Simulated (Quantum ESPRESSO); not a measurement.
# BaO (Fm-3m): modes at Γ and the response to a field

Aim: the zone-centre modes of BaO (Fm-3m).

Calculated with Quantum ESPRESSO 7.5; DFT LDA, scalar-relativistic, plane waves, PseudoDojo norm-conserving pseudopotentials.

The database entry behind the starting cell differs from later determinations by our own check (0.1 to 0.3 % short, probably kX units), so it need not match the best structure at ambient conditions.

### 1. Set-up

Symmetry: Fm-3m, No. 225, cubic system. Conventional cell: a = 5.523 Å, b = 5.523 Å, c = 5.523 Å, α = 90.00°, β = 90.00°, γ = 90.00°. Nearest to Ba lie 6 O at 2.76 Å. O has 6 Ba at 2.76 Å nearest. Farther neighbours and most contacts between anions are not listed.

### 2. A probe with smearing

Before anything dear is run, a loose run with smearing shows whether this is a metal and how far the cell is from rest.

probe.in

```
 &control
    calculation='scf',
    prefix='x',
    outdir='./tmp',
    pseudo_dir='./pseudo',
    tprnfor=.true.,
    tstress=.true.,
    verbosity='high',
 /
 &system
    ibrav=0,
    nat=2,
    ntyp=2,
    ecutwfc=72.0,
    occupations='smearing',
    smearing='gaussian',
    degauss=0.01,
 /
 &electrons
    conv_thr=1.0d-07,
    mixing_beta=0.7,
    electron_maxstep=100,
 /
ATOMIC_SPECIES
 Ba    137.3270  Ba.upf
 O      15.9990  O.upf
CELL_PARAMETERS angstrom
     0.000000000    2.761500000    2.761500000
     2.761500000    0.000000000    2.761500000
     2.761500000    2.761500000    0.000000000
ATOMIC_POSITIONS crystal
 Ba     0.000000000   0.000000000   0.000000000
 O      0.500000000   0.500000000   0.500000000
K_POINTS automatic
 6 6 6 0 0 0
```

Command:

```
> OMP_NUM_THREADS=1 mpirun -n 4 pw.x -nk 4 -in probe.in > probe.out
```

Log:

```text
[banners, grids, parts of the stress and lines that vanish by symmetry left out]
Program PWSCF v.7.5
     Message from routine setup:
     using ibrav=0 with symmetry is DISCOURAGED, use correct ibrav instead
[...]
kinetic-energy cutoff     =      72.0000  Ry
     charge density cutoff     =     288.0000  Ry
     scf convergence threshold =      1.0E-07
[...]
Exchange-correlation= SLA  PW   NOGX NOGC
                           (   1   4   0   0   0   0   0)
[...]
48 Sym. Ops., with inversion, found
[...]
(     0          1          0      )
                  (     0          0          1      )
[...]
( -0.0000000  1.0000000  0.0000000 )
                  ( -0.0000000  0.0000000  1.0000000 )
[...]
(     1          0         -1      )
                  (     0          0         -1      )
[...]
(  0.0000000 -1.0000000 -0.0000000 )
[...]
(    -1          1          0      )
                  (     0          1         -1      )
[...]
( -1.0000000  0.0000000 -0.0000000 )
                  ( -0.0000000  1.0000000 -0.0000000 )
[...]
number of k points=    16  Gaussian smearing, width (Ry)=  0.0100
[...]
End of self-consistent calculation
[...]
the Fermi energy is     9.2305 ev
!    total energy              =     -89.57360328 Ry
[...]
convergence has been achieved in  10 iterations
[...]
atom    1 type  1   force =     0.00000000    0.00000000    0.00000000
     atom    2 type  2   force =    -0.00000000    0.00000000    0.00000000
[...]
Total force =     0.000000     Total SCF correction =     0.000000
[...]
total   stress  (Ry/bohr**3)                   (kbar)     P=      -34.80
[...]
XML data file, charge density, pseudopotentials, collected wavefunctions

   JOB DONE.
```

The job ended after 2.6 s (4 MPI ranks of Arm Neoverse V2, shared host).

Read from the output:

| Item | Value |
| --- | --- |
| volume per atom | 21.06 Å³ |
| pressure | -3.480 GPa |
| gap on the k-mesh | 1.847 eV |

A gap of 1.8 eV opens on this mesh, so the crystal is taken as an insulator; the start stands at -3.5 GPa.

### 3. Relaxation

Frequencies change by per cents with a per cent of volume, so the structure is first brought to rest at this level of theory.

relax.in

```
 &control
    calculation='vc-relax',
    prefix='x',
    outdir='./tmp',
    pseudo_dir='./pseudo',
    tprnfor=.true.,
    tstress=.true.,
    forc_conv_thr=2.0d-05,
    etot_conv_thr=1.0d-07,
    nstep=40,
 /
 &system
    ibrav=0,
    nat=2,
    ntyp=2,
    ecutwfc=72.0,
    occupations='fixed',
    nbnd=10,
 /
 &electrons
    conv_thr=1.0d-11,
    mixing_beta=0.7,
    electron_maxstep=100,
 /
 &ions
 /
 &cell
    press_conv_thr=0.2,
 /
ATOMIC_SPECIES
 Ba    137.3270  Ba.upf
 O      15.9990  O.upf
CELL_PARAMETERS angstrom
     0.000000000    2.761500000    2.761500000
     2.761500000    0.000000000    2.761500000
     2.761500000    2.761500000    0.000000000
ATOMIC_POSITIONS crystal
 Ba     0.000000000   0.000000000   0.000000000
 O      0.500000000   0.500000000   0.500000000
K_POINTS automatic
 8 8 8 0 0 0
```

Command:

```
> OMP_NUM_THREADS=1 mpirun -n 4 pw.x -nk 4 -in relax.in > relax.out
```

Log:

```text
[banners, grids, parts of the stress and lines that vanish by symmetry left out]
[banner, memory and clock lines left out]
Program PWSCF v.7.5

[...]
kinetic-energy cutoff     =      72.0000  Ry
     charge density cutoff     =     288.0000  Ry
     scf convergence threshold =      1.0E-11
[...]
energy convergence thresh.=      1.0E-07
     force convergence thresh. =      2.0E-05
     press convergence thresh. =      2.0E-01
     Exchange-correlation= SLA  PW   NOGX NOGC
                           (   1   4   0   0   0   0   0)
[...]
48 Sym. Ops., with inversion, found
[...]
number of k points=    29
[...]
End of self-consistent calculation
[...]
highest occupied, lowest unoccupied level (ev):     8.3924   10.2404
!    total energy              =     -89.57360797 Ry
[...]
convergence has been achieved in  16 iterations
[...]
atom    1 type  1   force =    -0.00000000    0.00000000    0.00000000
     atom    2 type  2   force =     0.00000000   -0.00000000   -0.00000000
     Total force =     0.000000     Total SCF correction =     0.000000
[...]
total   stress  (Ry/bohr**3)                   (kbar)     P=      -34.69
[...]
number of bfgs steps    =   0
[...]
CELL_PARAMETERS (angstrom)
[...]
ATOMIC_POSITIONS (crystal)
Ba               0.0000000000        0.0000000000       -0.0000000000
O                0.5000000000        0.5000000000        0.5000000000
[...]
New effective cutoffs (rho, wfc):  290.45   72.84
[...]
End of self-consistent calculation
[...]
highest occupied, lowest unoccupied level (ev):     8.6452   10.4269
!    total energy              =     -89.57455545 Ry
[...]
convergence has been achieved in   7 iterations
[...]
atom    1 type  1   force =     0.00000000   -0.00000000    0.00000000
     atom    2 type  2   force =     0.00000000    0.00000000   -0.00000000
     Total force =     0.000000     Total SCF correction =     0.000000
[...]
total   stress  (Ry/bohr**3)                   (kbar)     P=      -20.89
[...]
number of bfgs steps    =   1
[...]
CELL_PARAMETERS (angstrom)
[...]
ATOMIC_POSITIONS (crystal)
Ba              -0.0000000000        0.0000000000       -0.0000000000
O                0.5000000000        0.5000000000        0.5000000000
[...]
New effective cutoffs (rho, wfc):  295.58   74.13
[...]
End of self-consistent calculation
[...]
highest occupied, lowest unoccupied level (ev):     9.0312   10.7079
!    total energy              =     -89.57504407 Ry
[...]
convergence has been achieved in   9 iterations
[...]
atom    1 type  1   force =    -0.00000000    0.00000000    0.00000000
     atom    2 type  2   force =     0.00000000    0.00000000    0.00000000
     Total force =     0.000000     Total SCF correction =     0.000000
[...]
total   stress  (Ry/bohr**3)                   (kbar)     P=        1.55
[...]
number of bfgs steps    =   2
[...]
CELL_PARAMETERS (angstrom)
[...]
ATOMIC_POSITIONS (crystal)
[...]
New effective cutoffs (rho, wfc):  295.23   74.04
[...]
End of self-consistent calculation
[...]
highest occupied, lowest unoccupied level (ev):     9.0044   10.6885
!    total energy              =     -89.57504653 Ry
[...]
convergence has been achieved in   7 iterations
[...]
atom    1 type  1   force =     0.00000000    0.00000000    0.00000000
     atom    2 type  2   force =    -0.00000000    0.00000000    0.00000000
     Total force =     0.000000     Total SCF correction =     0.000000
[...]
total   stress  (Ry/bohr**3)                   (kbar)     P=       -0.06
[...]
number of bfgs steps    =   3
[...]
small trust_radius: resetting bfgs history
[...]
CELL_PARAMETERS (angstrom)
[...]
ATOMIC_POSITIONS (crystal)
[...]
New effective cutoffs (rho, wfc):  295.24   74.04
[...]
End of self-consistent calculation
[...]
highest occupied, lowest unoccupied level (ev):     9.0049   10.6888
!    total energy              =     -89.57504654 Ry
[...]
convergence has been achieved in   4 iterations
[...]
atom    1 type  1   force =     0.00000000   -0.00000000   -0.00000000
     atom    2 type  2   force =    -0.00000000    0.00000000    0.00000000
     Total force =     0.000000     Total SCF correction =     0.000000
[...]
total   stress  (Ry/bohr**3)                   (kbar)     P=       -0.03
[...]
bfgs converged in   5 scf cycles and   4 bfgs steps
[...]
End of BFGS Geometry Optimization
     Final enthalpy           =     -89.5750465360 Ry
     File ./tmp/x.bfgs deleted, as requested
[...]
CELL_PARAMETERS (angstrom)
[...]
ATOMIC_POSITIONS (crystal)
Ba               0.0000000000        0.0000000000       -0.0000000000
O                0.5000000000        0.5000000000        0.5000000000
[...]
Final scf calculation at the relaxed structure.
[...]
kinetic-energy cutoff     =      72.0000  Ry
     charge density cutoff     =     288.0000  Ry
     scf convergence threshold =      1.0E-13
[...]
press convergence thresh. =      2.0E-01
     Exchange-correlation= SLA  PW   NOGX NOGC
                           (   1   4   0   0   0   0   0)
[...]
48 Sym. Ops., with inversion, found
[...]
number of k points=    29
[...]
c_bands:  1 eigenvalues not converged
     c_bands:  1 eigenvalues not converged
[...]
End of self-consistent calculation
[...]
highest occupied, lowest unoccupied level (ev):     9.0051   10.6889
!    total energy              =     -89.57475220 Ry
[...]
convergence has been achieved in  20 iterations
[...]
atom    1 type  1   force =     0.00000000    0.00000000    0.00000000
     atom    2 type  2   force =     0.00000000    0.00000000    0.00000000
     Total force =     0.000000     Total SCF correction =     0.000000
[...]
total   stress  (Ry/bohr**3)                   (kbar)     P=       -1.68
[...]
XML data file, charge density, pseudopotentials, collected wavefunctions
```

Elapsed: 21 s, on 4 MPI ranks; 83 s of CPU time.

Relaxation path:

| step | energy less that of the first step (eV) | largest force (eV/Å) | pressure (GPa) | volume (Å³) |
| --- | --- | --- | --- | --- |
| 1 | 0.0000 | 0.0000 | -3.47 | 42.12 |
| 2 | -0.0129 | 0.0000 | -2.09 | 41.38 |
| 3 | -0.0195 | 0.0000 | 0.15 | 40.30 |
| 4 | -0.0196 | 0.0000 | -0.01 | 40.38 |
| 5 | -0.0196 | 0.0000 | 0.00 | 40.38 |
| 6 | -0.0156 | 0.0000 | -0.17 | 40.38 |

| conventional cell, symmetrised | before | after | change |
| --- | --- | --- | --- |
| a (Å) | 5.523 | 5.446 | -1.4 % |
| b (Å) | 5.523 | 5.446 | -1.4 % |
| c (Å) | 5.523 | 5.446 | -1.4 % |
| volume (Å³/atom) | 21.06 | 20.19 | -4.1 % |

Final coordinates:

```
Ba O
1.0
     0.00000    2.72288    2.72288
     2.72288    0.00000    2.72288
     2.72288    2.72288    0.00000
Ba O
1 1
Direct
  0.00000 0.00000 0.00000
  0.50000 0.50000 0.50000
```

The last row of the table of steps is pw.x's closing run on a basis chosen anew for the final cell, so its energy can jump.

This step gave:

- volume per atom: 20.19 Å³
- pressure: -0.168 GPa
- gap on the k-mesh: 1.684 eV

The volume changes by -4.1 % from the cell with which this run began.

### 4. Relaxing the cell and atoms

A variable-cell run keeps the plane waves of its start, so its end shows a stress on a fresh basis; a second run from that cell removes it.

Changes to relax.in since step 3:

```diff
@@ -33,5 +33,5 @@
 CELL_PARAMETERS angstrom
-     0.000000000    2.761500000    2.761500000
-     2.761500000    0.000000000    2.761500000
-     2.761500000    2.761500000    0.000000000
+     0.000000000    2.722883539    2.722883539
+     2.722883539    0.000000000    2.722883539
+     2.722883539    2.722883539    0.000000000
 ATOMIC_POSITIONS crystal
```

Log:

```text
[banners, grids, parts of the stress and lines that vanish by symmetry left out]
[banner, memory and clock lines left out]
Program PWSCF v.7.5

[...]
kinetic-energy cutoff     =      72.0000  Ry
     charge density cutoff     =     288.0000  Ry
     scf convergence threshold =      1.0E-11
[...]
energy convergence thresh.=      1.0E-07
     force convergence thresh. =      2.0E-05
     press convergence thresh. =      2.0E-01
     Exchange-correlation= SLA  PW   NOGX NOGC
                           (   1   4   0   0   0   0   0)
[...]
48 Sym. Ops., with inversion, found
[...]
number of k points=    29
[...]
End of self-consistent calculation
[...]
highest occupied, lowest unoccupied level (ev):     9.0051   10.6889
!    total energy              =     -89.57475220 Ry
[...]
convergence has been achieved in  15 iterations
[...]
atom    1 type  1   force =     0.00000000    0.00000000   -0.00000000
     atom    2 type  2   force =     0.00000000    0.00000000   -0.00000000
     Total force =     0.000000     Total SCF correction =     0.000000
[...]
total   stress  (Ry/bohr**3)                   (kbar)     P=       -1.68
[...]
number of bfgs steps    =   0
[...]
CELL_PARAMETERS (angstrom)
[...]
ATOMIC_POSITIONS (crystal)
Ba              -0.0000000000       -0.0000000000        0.0000000000
O                0.5000000000        0.5000000000        0.5000000000
[...]
New effective cutoffs (rho, wfc):  287.94   72.03
[...]
End of self-consistent calculation
[...]
highest occupied, lowest unoccupied level (ev):     9.0179   10.6981
!    total energy              =     -89.57475424 Ry
[...]
convergence has been achieved in   5 iterations
[...]
atom    1 type  1   force =    -0.00000000   -0.00000000    0.00000000
     atom    2 type  2   force =    -0.00000000    0.00000000   -0.00000000
     Total force =     0.000000     Total SCF correction =     0.000000
[...]
total   stress  (Ry/bohr**3)                   (kbar)     P=       -0.90
[...]
number of bfgs steps    =   1
[...]
CELL_PARAMETERS (angstrom)
[...]
ATOMIC_POSITIONS (crystal)
Ba              -0.0000000000        0.0000000000        0.0000000000
O                0.5000000000        0.5000000000        0.5000000000
[...]
New effective cutoffs (rho, wfc):  288.14   72.08
[...]
End of self-consistent calculation
[...]
highest occupied, lowest unoccupied level (ev):     9.0327   10.7088
!    total energy              =     -89.57475506 Ry
[...]
convergence has been achieved in   7 iterations
[...]
atom    1 type  1   force =     0.00000000   -0.00000000   -0.00000000
     atom    2 type  2   force =    -0.00000000    0.00000000    0.00000000
     Total force =     0.000000     Total SCF correction =     0.000000
[...]
total   stress  (Ry/bohr**3)                   (kbar)     P=        0.01
[...]
number of bfgs steps    =   2
[...]
small trust_radius: resetting bfgs history
[...]
CELL_PARAMETERS (angstrom)
[...]
ATOMIC_POSITIONS (crystal)
Ba              -0.0000000000        0.0000000000       -0.0000000000
O                0.5000000000        0.5000000000        0.5000000000
[...]
New effective cutoffs (rho, wfc):  288.13   72.08
[...]
End of self-consistent calculation
[...]
highest occupied, lowest unoccupied level (ev):     9.0327   10.7088
!    total energy              =     -89.57475506 Ry
[...]
convergence has been achieved in   3 iterations
[...]
atom    1 type  1   force =     0.00000000   -0.00000000   -0.00000000
     atom    2 type  2   force =    -0.00000000    0.00000000    0.00000000
     Total force =     0.000000     Total SCF correction =     0.000000
[...]
total   stress  (Ry/bohr**3)                   (kbar)     P=        0.00
[...]
bfgs converged in   4 scf cycles and   3 bfgs steps
[...]
End of BFGS Geometry Optimization
     Final enthalpy           =     -89.5747550613 Ry
     File ./tmp/x.bfgs deleted, as requested
[...]
CELL_PARAMETERS (angstrom)
[...]
ATOMIC_POSITIONS (crystal)
Ba              -0.0000000000        0.0000000000       -0.0000000000
O                0.5000000000        0.5000000000        0.5000000000
[...]
Final scf calculation at the relaxed structure.
[...]
kinetic-energy cutoff     =      72.0000  Ry
     charge density cutoff     =     288.0000  Ry
     scf convergence threshold =      1.0E-13
[...]
press convergence thresh. =      2.0E-01
     Exchange-correlation= SLA  PW   NOGX NOGC
                           (   1   4   0   0   0   0   0)
[...]
48 Sym. Ops., with inversion, found
[...]
number of k points=    29
[...]
c_bands:  1 eigenvalues not converged
     c_bands:  1 eigenvalues not converged
     c_bands:  1 eigenvalues not converged
     c_bands:  1 eigenvalues not converged
[...]
End of self-consistent calculation
[...]
highest occupied, lowest unoccupied level (ev):     9.0328   10.7088
!    total energy              =     -89.57474061 Ry
[...]
convergence has been achieved in  19 iterations
[...]
atom    1 type  1   force =     0.00000000    0.00000000    0.00000000
     atom    2 type  2   force =     0.00000000    0.00000000   -0.00000000
     Total force =     0.000000     Total SCF correction =     0.000000
[...]
total   stress  (Ry/bohr**3)                   (kbar)     P=       -0.07
[...]
XML data file, charge density, pseudopotentials, collected wavefunctions
```

Wall time 16 s (4 MPI ranks); 64 s of CPU time.

Little changed from the start: no atom moved by 0.005 Å and no cell edge by 0.1 %.

The last row of the table of steps is pw.x's closing run on a basis chosen anew for the final cell, so its energy can jump.

Numbers from this step:

* volume per atom: 20.15 Å³
* pressure: -0.007000 GPa
* gap on the k-mesh: 1.676 eV

### 5. Ground state

Perturbation theory inherits every error of the wavefunctions, so the threshold is set near the limit of the arithmetic. With a gap, occupations are fixed, which also allows the response to an electric field.

scf.in

```
 &control
    calculation='scf',
    prefix='x',
    outdir='./tmp',
    pseudo_dir='./pseudo',
    tprnfor=.true.,
    tstress=.true.,
 /
 &system
    ibrav=0,
    nat=2,
    ntyp=2,
    ecutwfc=72.0,
    occupations='fixed',
    nbnd=10,
 /
 &electrons
    conv_thr=1.0d-12,
    mixing_beta=0.7,
    electron_maxstep=100,
 /
ATOMIC_SPECIES
 Ba    137.3270  Ba.upf
 O      15.9990  O.upf
CELL_PARAMETERS angstrom
     0.000000000    2.721209231    2.721209231
     2.721209231    0.000000000    2.721209231
     2.721209231    2.721209231    0.000000000
ATOMIC_POSITIONS crystal
 Ba     0.000000000   0.000000000   0.000000000
 O      0.500000000   0.500000000   0.500000000
K_POINTS automatic
 8 8 8 0 0 0
```

Command:

```
> OMP_NUM_THREADS=1 mpirun -n 4 pw.x -nk 4 -in scf.in > scf.out
```

Log:

```text
[banners, grids, parts of the stress and lines that vanish by symmetry left out]
[banner, memory and clock lines left out]
Program PWSCF v.7.5

[...]
kinetic-energy cutoff     =      72.0000  Ry
     charge density cutoff     =     288.0000  Ry
     scf convergence threshold =      1.0E-12
[...]
Exchange-correlation= SLA  PW   NOGX NOGC
                           (   1   4   0   0   0   0   0)
[...]
48 Sym. Ops., with inversion, found
[...]
number of k points=    29
[...]
End of self-consistent calculation
[...]
highest occupied, lowest unoccupied level (ev):     9.0328   10.7088
!    total energy              =     -89.57474061 Ry
[...]
convergence has been achieved in  16 iterations
[...]
atom    1 type  1   force =     0.00000000    0.00000000   -0.00000000
     atom    2 type  2   force =     0.00000000   -0.00000000    0.00000000
     Total force =     0.000000     Total SCF correction =     0.000000
[...]
total   stress  (Ry/bohr**3)                   (kbar)     P=       -0.07
[...]
XML data file, charge density, pseudopotentials, collected wavefunctions
```

Wall time 5.4 s (4 MPI ranks).

The cell stands at -0.0070 GPa, close enough for phonons.

[end of part 1 of 2]

[Host names and launcher messages were left out of these logs when they were recorded.]

[Logs are printed without paths, hosts, clocks, repeated set-up lines and the standing remarks that a program may print on its own settings, such as how far it seeks lower states.]

[Hosts, paths, dates, database ids (printed as entryN), source tags and the programs' standing remarks are cut or masked in the printed files.]
